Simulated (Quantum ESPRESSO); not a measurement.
System: LiCl, space group Fm-3m.

It takes space group Fm-3m (No. 225, cubic). The conventional cell has a = 5.150 Å, b = 5.150 Å, c = 5.150 Å, α = 90.00°, β = 90.00°, γ = 90.00°. Nearest to Li lie 6 Cl at 2.57 Å. Nearest to Cl lie 6 Li at 2.57 Å. Farther neighbours and most contacts between anions are not listed.

```
Li Cl
1.0
    -2.57499    0.00000    2.57499
     0.00000    2.57499    2.57499
    -2.57499    2.57499    0.00000
Li Cl
1 1
Direct
  0.00000 0.00000 0.00000
  0.50000 0.50000 0.50000
```

Level of theory: DFT PBE, scalar-relativistic, plane waves, PseudoDojo norm-conserving pseudopotentials, in Quantum ESPRESSO 7.5. Settings: cutoff 81 Ry, 8×8×8 k-mesh, fixed occupations, acoustic sum rule “simple”.

Degenerate modes summed, no LO-TO term.

The database entry behind the starting cell differs from later determinations by our own check (0.1 to 0.3 % short, probably kX units), so it need not match the best structure at ambient conditions.

What does the calculation give for the infrared spectrum?

2 atoms give 3 optical modes at Γ; symmetry groups them and decides which can show, and 1 distinct line is stronger than 1 % of the strongest. The crystal has an inversion centre, so only odd (u) modes absorb infrared light. The strongest infrared line lies at 168 cm⁻¹ (T1u).

Lines of the infrared spectrum (strongest = 100):

```tsv
position (cm⁻¹)	lines merged	label	IR intensity, relative
168	3	T1u	100
```

Wall times in the study that this comes from, which may hold more runs than are used here (PBE, LiCl, 2 atoms, k-mesh 8×8×8, cutoff 81 Ry), on shared hosts:

| program | run | q-mesh | hardware | wall time |
| --- | --- | --- | --- | --- |
| Quantum ESPRESSO's pw.x | SCF | – | 4 MPI ranks of Arm Neoverse V2 | 3.5 s |
| Quantum ESPRESSO's ph.x | phonons by linear response | 4×4×4 | 4 MPI ranks of Arm Neoverse V2 | 15 min |
| Quantum ESPRESSO's dynmat.x | zone-centre modes, IR and Raman | – | 1 thread of Arm Neoverse V2 | 0.47 s |

Each time is that of one step. Some steps read the files of earlier runs, which need not all be listed here.

[Host names and launcher messages were left out of these logs when they were recorded.]

[Logs are printed without paths, hosts, clocks, repeated set-up lines and the standing remarks that a program may print on its own settings, such as how far it seeks lower states.]

[Hosts, paths, dates, database ids (printed as entryN), source tags and the programs' standing remarks are cut or masked in the printed files.]
